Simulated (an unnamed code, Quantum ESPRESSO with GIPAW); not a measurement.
# NMR of Pb3SrH16O12, a substituted supercell of SrH4O3

The structure was built from a prototype and need not be the compound's stable phase.

Which local units give which NMR lines? A small periodic model is made and every site computed. The system is Pb3SrH16O12, made from SrH4O3: 3 of 4 Sr replaced by Pb at random.

### Step 1. Relaxation by DFT

Shieldings move by ppm for hundredths of an ångström, so the atoms must first be relaxed by DFT. Cell and atoms are free. D3 dispersion is added for the weak contacts.

This step: DFT, PBE-D3(BJ), plane waves, PAW, scalar-relativistic, relaxation; PAW set soft_1 (unnamed code).

Contents of input.yaml:

```yaml
crystal:
  lattice:
    - [7.33236, 0.0, 0.0]
    - [0.0, 6.625286, 0.0]
    - [-0.00256, 0.0, 6.126264]
  atoms:
    - { symbol: Pb, position: [0.006317, 0.254267, 0.625539] }
    - { symbol: Pb, position: [0.497851, 0.254793, 0.626898] }
    - { symbol: Pb, position: [0.993216, 0.748022, 0.368696] }
    - { symbol: Sr, position: [0.498903, 0.747095, 0.362926] }
    - { symbol: H, position: [0.248222, 0.103674, 0.30029] }
    - { symbol: H, position: [0.758029, 0.107967, 0.295708] }
    - { symbol: H, position: [0.250003, 0.593677, 0.694947] }
    - { symbol: H, position: [0.744474, 0.602589, 0.704845] }
    - { symbol: H, position: [0.261075, 0.097818, 0.960436] }
    - { symbol: H, position: [0.7612, 0.093451, 0.960974] }
    - { symbol: H, position: [0.244849, 0.59608, 0.025583] }
    - { symbol: H, position: [0.751246, 0.601076, 0.031576] }
    - { symbol: H, position: [0.397742, 0.327039, 0.125278] }
    - { symbol: H, position: [0.893772, 0.328853, 0.118254] }
    - { symbol: H, position: [0.102004, 0.319859, 0.130885] }
    - { symbol: H, position: [0.601129, 0.328665, 0.120535] }
    - { symbol: H, position: [0.099181, 0.834806, 0.877438] }
    - { symbol: H, position: [0.603298, 0.831126, 0.874797] }
    - { symbol: H, position: [0.39637, 0.829383, 0.877609] }
    - { symbol: H, position: [0.894569, 0.824642, 0.882816] }
    - { symbol: O, position: [0.24564, 0.031202, 0.430766] }
    - { symbol: O, position: [0.755117, 0.029913, 0.43614] }
    - { symbol: O, position: [0.24959, 0.531973, 0.567529] }
    - { symbol: O, position: [0.746612, 0.545079, 0.568853] }
    - { symbol: O, position: [0.258448, 0.240426, 0.938557] }
    - { symbol: O, position: [0.749139, 0.235824, 0.946699] }
    - { symbol: O, position: [0.247335, 0.747895, 0.049596] }
    - { symbol: O, position: [0.749907, 0.743081, 0.048357] }
    - { symbol: O, position: [0.998754, 0.368932, 0.215085] }
    - { symbol: O, position: [0.498909, 0.386735, 0.203968] }
    - { symbol: O, position: [0.494517, 0.875495, 0.784644] }
    - { symbol: O, position: [0.001495, 0.869849, 0.780594] }
kpoints:
  mp_grid: { grid: [2, 2, 2] }
scf:
  occupations: { method: fermi_dirac, width: 0.05 }
hamiltonian:
  xc: pbe
  dispersion: d3bj
  pseudopotentials: { kind: paw, paw: { folder: soft_1 } }
output:
  forces: true
  stress: true
relax:
  f_tol: 0.03
  max_steps: 100
  escape_saddle: false
  cell: { stress_tol: 0.3, fix: [] }
```

Command:

```bash
$ dft run input.yaml --threads 4 --pin off --max-ram 14336MiB --backend cpu --events-out ev --progress --plain --runs-dir out
```

Numbers of over 12 decimals in the logs are rounded to 6 here.

The log of the run:

```text
Engine: dft, aarch64-unknown-linux-gnu
Pseudopotentials: kind: paw
Pseudopotential: Pb, paw, valence charge 14, recommended cutoff 420 eV (normal), soft_1/Pb.paw
Pseudopotential: Sr, paw, valence charge 10, recommended cutoff 420 eV (normal), soft_1/Sr.paw
Pseudopotential: H, paw, valence charge 1, recommended cutoff 420 eV (normal), soft_1/H.paw
Pseudopotential: O, paw, valence charge 6, recommended cutoff 420 eV (normal), soft_1/O.paw
Functional definition: PBE
  parameter kappa = 0.804
  parameter beta = 0.066725
  exchange = pbe_x(kappa = kappa, mu = beta*pi^2/3)
  correlation = pbe_c(beta = beta)
Crystal: 32 atoms, lattice volume = 297.608 Å³
Basis set: ecut = 420 eV, 5803 PW (Γ), exchange–correlation on 100×90×90 points (8 copies of the dense FFT grid, shifted against one another)
Bands: 102, of which v1, the nominal top of the filled ones, is band 70 counted from 1 (69 counted from 0)
Symmetry: 1 space group operations
Space group: P1 (ITA 1), of the structure as read, at distance tolerance 6.7e-5 Å
k-points: 8
Non-local potential: Pb, projectors of the file, l = 0: 2, l = 1: 2, l = 2: 2, l = 3: 1
Non-local potential: Sr, projectors of the file, l = 0: 3, l = 1: 2, l = 2: 2
Non-local potential: H, projectors of the file, l = 0: 2, l = 1: 1
Non-local potential: O, projectors of the file, l = 0: 2, l = 1: 2, l = 2: 1
PAW form: soft (Blöchl's): semilocal exchange-correlation on the pseudo side does not see the compensation charge
PAW one-centre angular grid: Pb, 590 points (default); XC on 64 Gauss nodes
PAW one-centre angular grid: Sr, 110 points (default); XC on 64 Gauss nodes
PAW one-centre angular grid: H, 110 points (default); XC on 64 Gauss nodes
PAW one-centre angular grid: O, 110 points (default); XC on 64 Gauss nodes
Initial density: superposition of atomic densities (chi_scale 0.1, normalization cell, long waves kept (reshape's long-wave potential 0.16 eV rms))
Initial wavefunctions: pseudopotential atomic-orbital guess
Functional: x = pbe(κ = 0.804, μ = 0.219515), c = pbe(β = 0.066725)
SCF iter   1: F=—  HF=-46352.105982 eV  |F-HF|=—  |Δ(HF+E_count)|=         —  Δρ=9.34e-2  dr2=2.96e1  ethr=3.10e-3  ⟨swp⟩=8.8  Hψ=4629  notcnv=0  defer=38
preconditioner: auto → Resta (q_TF=auto, 2.406 Å⁻¹)  ε∞=3.0  [insulator: Δε(μ)=3.473 eV  Ē_g=18.102 eV  σ=0.050 eV  W_gap=1.00  n_scr=72 (ndim 8)  ℏωp=25.3 eV  f_vac=0.001  D(μ)=0.00/eV (n_scr^D=0)  ε∞_Penn≈3.0]
SCF iter   2: F=—  HF=-46345.329500 eV  |F-HF|=—  |Δ(HF+E_count)|=    6.78e0  Δρ=4.25e-2  dr2=7.43e0  ethr=3.10e-3  ⟨swp⟩=3.0  Hψ=1590  notcnv=0  defer=213
SCF iter   3: F=—  HF=-46343.284952 eV  |F-HF|=—  |Δ(HF+E_count)|=    2.04e0  Δρ=9.40e-3  dr2=3.94e-1  ethr=3.10e-3  ⟨swp⟩=4.0  Hψ=2225  notcnv=0  defer=198
SCF iter   4: F=—  HF=-46343.267590 eV  |F-HF|=—  |Δ(HF+E_count)|=   1.74e-2  Δρ=2.77e-3  dr2=2.16e-2  ethr=2.81e-4  ⟨swp⟩=3.0  Hψ=1012  notcnv=0  defer=198
SCF iter   5: F=—  HF=-46343.283145 eV  |F-HF|=—  |Δ(HF+E_count)|=   1.56e-2  Δρ=7.77e-4  dr2=1.81e-3  ethr=1.55e-5  ⟨swp⟩=2.2  Hψ=1520  notcnv=0  defer=201
SCF iter   6: F=—  HF=-46343.284614 eV  |F-HF|=—  |Δ(HF+E_count)|=   1.47e-3  Δρ=2.04e-4  dr2=1.22e-4  ethr=1.29e-6  ⟨swp⟩=2.1  Hψ=1220  notcnv=0  defer=201
SCF iter   7: F=—  HF=-46343.284819 eV  |F-HF|=—  |Δ(HF+E_count)|=   2.04e-4  Δρ=4.85e-5  dr2=6.39e-6  ethr=8.72e-8  ⟨swp⟩=2.6  Hψ=1203  notcnv=0  defer=201
SCF iter   8: F=—  HF=-46343.284659 eV  |F-HF|=—  |Δ(HF+E_count)|=   1.59e-4  Δρ=1.42e-5  dr2=5.35e-7  ethr=4.57e-9  ⟨swp⟩=2.8  Hψ=1251  notcnv=0  defer=201
SCF iter   9: F=-46343.284660 eV  HF=-46343.284660 eV  |F-HF|=3.49e-9  |Δ(HF+E_count)|=   7.90e-7  Δρ=5.69e-6  dr2=7.13e-8  ethr=7.14e-11  ⟨swp⟩=6.2  Hψ=3043  notcnv=0
SCF 1 converged in 9 iterations: F = -46343.284660 eV  dr2 = 7.13e-8
[... from here on, the SCF cycles and remarks between the steps are left out, and one step in 2 is shown ...]
[...]
Free energy (F): -46344.335990 eV
Harris-Foulkes:  -46344.335990 eV  (|F-HF|=1.54e-8)
Internal energy: -46344.335990 eV  (E = F + TS)
E sigma→0 (E₀):  -46344.335990 eV
Fermi energy:    6.049248 eV
--- Per-component energies (eV) ---
  E_band       = -722.865013
  E_kinetic    = 3351.815207
  E_local      = -9108.656953  (includes V_loc(G=0)·N_el)
  E_nonlocal   = 1789.982780
  E_hartree    = 3231.524761
  E_xc         = -1798.265621
  E_vxc        = -1853.109673  (∫ρ·V_xc dr)
  E_paw        = -35822.079542  (= ΣΔE_a)
  E_vpaw       = -1365.936184  (= ΣTr[D̂ρ^β])
  E_aug_tail   = -0.005994  (compensation charges beyond the density's cutoff)
  E_ewald      = -7985.330501
  E_disp       = -3.320127  (pairwise vdW)
  E_smearing   = -0.000000  (= −TS)
  E_closure    = -0.000000  (closes the sum)
  Σ components = -46344.335990   (vs F -46344.335990, Δ=0.00e0)
--- Forces (eV/Å), atoms counted from 1 ---
  atom   1  Pb    -0.00662005     0.00333820    -0.01149256
  atom   2  Pb     0.00721807     0.00651704    -0.00527149
  atom   3  Pb    -0.00635889    -0.00875335     0.00071828
  atom   4  Sr     0.00354054    -0.01822281    -0.00621059
  atom   5  H     -0.00050911     0.01064938     0.00038291
  atom   6  H      0.00264516     0.00943526     0.00432149
  atom   7  H      0.00363673    -0.00013148     0.00160773
  atom   8  H     -0.00190848    -0.00096766     0.00139933
  atom   9  H      0.00255839    -0.01953161    -0.00451424
  atom  10  H     -0.00155124    -0.01350339    -0.00664204
  atom  11  H      0.00453289    -0.01289623    -0.00055750
  atom  12  H     -0.00459736    -0.00821161    -0.00032950
  atom  13  H      0.00402330    -0.00081924     0.00917428
  atom  14  H     -0.00922777    -0.00315296     0.00468110
[...]
atom  28  O      0.00372405     0.00523855     0.00813373
  atom  29  O      0.00274559     0.00499196    -0.00787794
  atom  30  O     -0.00181642     0.01002781    -0.00755305
  atom  31  O      0.00078545    -0.01170691     0.02139759
  atom  32  O      0.00342797    -0.00300176     0.00133466
  max |Σ_I F_I| component: 9.13e-6 eV/Å
--- Stress (GPa, compression-positive) ---
        0.066334      -0.000596       0.005815
       -0.000596       0.005924       0.012100
        0.005815       0.012100       0.041698
  P = ⅓ Tr σ = 0.0380 GPa (0.380 kbar)
--- Relaxed structure (13 steps of the walk, 12 accepted, 2 SCFs on fresh bases) ---
  F+E_penalty+E_count = -46344.33598988 eV   max|allowed force component| = 2.140e-2 eV/Å   (the final SCF, on the basis selected at the relaxed cell)
  cell:  # Å, volume = 310.8639 Å³
    - [7.578136, -0.00186414, 0.000877744]
    - [-0.00168438, 6.629099, 0.00974469]
    - [-0.00191245, 0.00901136, 6.188058]
  atoms:
    - { symbol: Pb, position: [0.00155519, 0.240857, 0.635852] }
    - { symbol: Pb, position: [0.501208, 0.244216, 0.628947] }
    - { symbol: Pb, position: [0.999576, 0.737307, 0.360186] }
    - { symbol: Sr, position: [0.499707, 0.750464, 0.359333] }
    - { symbol: H, position: [0.258275, 0.117350, 0.308299] }
    - { symbol: H, position: [0.741599, 0.117535, 0.307699] }
    - { symbol: H, position: [0.236499, 0.613465, 0.683210] }
    - { symbol: H, position: [0.763112, 0.613180, 0.683214] }
    - { symbol: H, position: [0.243744, 0.089950, 0.985036] }
    - { symbol: H, position: [0.756070, 0.090271, 0.985005] }
    - { symbol: H, position: [0.264552, 0.599543, 0.018392] }
    - { symbol: H, position: [0.735347, 0.598847, 0.018364] }
    - { symbol: H, position: [0.396726, 0.324724, 0.122951] }
    - { symbol: H, position: [0.896159, 0.323601, 0.125408] }
    - { symbol: H, position: [0.103903, 0.323349, 0.125197] }
    - { symbol: H, position: [0.602854, 0.324867, 0.122969] }
    - { symbol: H, position: [0.104606, 0.817395, 0.882688] }
    - { symbol: H, position: [0.602614, 0.825541, 0.863587] }
    - { symbol: H, position: [0.397620, 0.825926, 0.863579] }
    - { symbol: H, position: [0.895091, 0.817393, 0.882627] }
    - { symbol: O, position: [0.271699, 0.045690, 0.445288] }
    - { symbol: O, position: [0.727856, 0.045460, 0.444407] }
    - { symbol: O, position: [0.236438, 0.548337, 0.542260] }
    - { symbol: O, position: [0.762700, 0.548457, 0.542057] }
    - { symbol: O, position: [0.245679, 0.236110, 0.969613] }
    - { symbol: O, position: [0.753883, 0.236452, 0.969772] }
    - { symbol: O, position: [0.261394, 0.744942, 0.039193] }
    - { symbol: O, position: [0.738500, 0.744234, 0.039402] }
    - { symbol: O, position: [1.000138, 0.375132, 0.215767] }
    - { symbol: O, position: [0.499776, 0.381136, 0.208852] }
    - { symbol: O, position: [0.500184, 0.869084, 0.767319] }
    - { symbol: O, position: [-0.000150316, 0.860470, 0.790348] }
[key lines of the parts left out:]
SCF converged after 4 iterations
```

Wall time 62 s (4 threads of Arm Neoverse V1, shared host); peak memory 0.99 GiB; 3.9 min of CPU time.

Step by step:

```csv
step,energy less that of the first step (eV),largest force component (eV/Å),pressure (GPa),volume (Å³)
1,0.0000,5.5732,5.54,297.61
2,-0.4537,1.6191,-2.15,320.45
3,-0.8761,0.3394,0.17,306.71
4,-0.9126,0.2042,0.14,307.96
5,-0.9481,0.1340,-0.02,308.83
6,-0.9727,0.1112,0.13,308.91
7,-0.9817,0.1579,-0.51,311.06
8,-0.9985,0.0901,0.15,309.38
9,-1.0030,0.0517,0.07,309.79
10,-0.9899,0.3059,-0.10,309.95
11,-1.0057,0.0260,-0.02,310.08
12*,-1.0502,0.0268,0.18,310.08
13,-1.0495,0.0353,-0.01,310.78
14,-1.0492,0.0211,0.03,310.86
15*,-1.0513,0.0214,0.04,310.86
```

Relaxation steps marked * repeat the geometry before them on a plane-wave basis chosen anew for their cell, so energy and pressure can jump there. Relaxation step 10 was tried and not accepted.

```csv
cell as run,before,after,change
a (Å),7.332,7.578,+3.4 %
b (Å),6.625,6.629,+0.1 %
c (Å),6.126,6.188,+1.0 %
α (°),90.00,89.83,-0.2 %
β (°),90.02,90.01,-0.0 %
γ (°),90.00,90.03,+0.0 %
volume (Å³/atom),9.30,9.71,+4.5 %
```

The atoms that moved most (Å, as changes of fractional coordinates times the final cell):

```csv
atom,dx,dy,dz,length
O21,0.197,0.096,0.090,0.237
O22,-0.207,0.103,0.051,0.237
O25,-0.097,-0.028,0.192,0.217
O23,-0.100,0.108,-0.156,0.215
H9,-0.131,-0.052,0.152,0.208
O24,0.122,0.022,-0.166,0.207
H8,0.141,0.070,-0.134,0.207
H7,-0.102,0.131,-0.072,0.181
```

Final coordinates:

```cif
data_structure
_symmetry_space_group_name_H-M 'P 1'
_symmetry_Int_Tables_number 1
_cell_length_a 7.5781
_cell_length_b 6.6291
_cell_length_c 6.1881
_cell_angle_alpha 89.832
_cell_angle_beta 90.011
_cell_angle_gamma 90.029
_cell_volume 310.86
loop_
_atom_site_label
_atom_site_type_symbol
_atom_site_fract_x
_atom_site_fract_y
_atom_site_fract_z
_atom_site_occupancy
Pb1 Pb 0.00156 0.24086 0.63585 1
Pb2 Pb 0.50121 0.24422 0.62895 1
Pb3 Pb 0.99958 0.73731 0.36019 1
Sr4 Sr 0.49971 0.75046 0.35933 1
H5 H 0.25828 0.11735 0.30830 1
H6 H 0.74160 0.11753 0.30770 1
H7 H 0.23650 0.61347 0.68321 1
H8 H 0.76311 0.61318 0.68321 1
H9 H 0.24374 0.08995 0.98504 1
H10 H 0.75607 0.09027 0.98501 1
H11 H 0.26455 0.59954 0.01839 1
H12 H 0.73535 0.59885 0.01836 1
H13 H 0.39673 0.32472 0.12295 1
H14 H 0.89616 0.32360 0.12541 1
H15 H 0.10390 0.32335 0.12520 1
H16 H 0.60285 0.32487 0.12297 1
H17 H 0.10461 0.81739 0.88269 1
H18 H 0.60261 0.82554 0.86359 1
H19 H 0.39762 0.82593 0.86358 1
H20 H 0.89509 0.81739 0.88263 1
O21 O 0.27170 0.04569 0.44529 1
O22 O 0.72786 0.04546 0.44441 1
O23 O 0.23644 0.54834 0.54226 1
O24 O 0.76270 0.54846 0.54206 1
O25 O 0.24568 0.23611 0.96961 1
O26 O 0.75388 0.23645 0.96977 1
O27 O 0.26139 0.74494 0.03919 1
O28 O 0.73850 0.74423 0.03940 1
O29 O 0.00014 0.37513 0.21577 1
O30 O 0.49978 0.38114 0.20885 1
O31 O 0.50018 0.86908 0.76732 1
O32 O 0.99985 0.86047 0.79035 1
```

(Part 1 of 3 ends here.)

[Banner, clock, file and message-heading lines were taken out of the pw.x and gipaw.x logs.]

[Logs are printed without paths, hosts, clocks, repeated set-up lines and the standing remarks that a program may print on its own settings, such as how far it seeks lower states.]

[Hosts, paths, dates, database ids (printed as entryN), source tags and the programs' standing remarks are cut or masked in the printed files.]

[Where a shifted k mesh is named, it is that of the shielding runs; field gradients and relaxations by the unnamed code can have run on the unshifted mesh.]

[This study's Quantum ESPRESSO runs used a patched development version (8.0dev).]
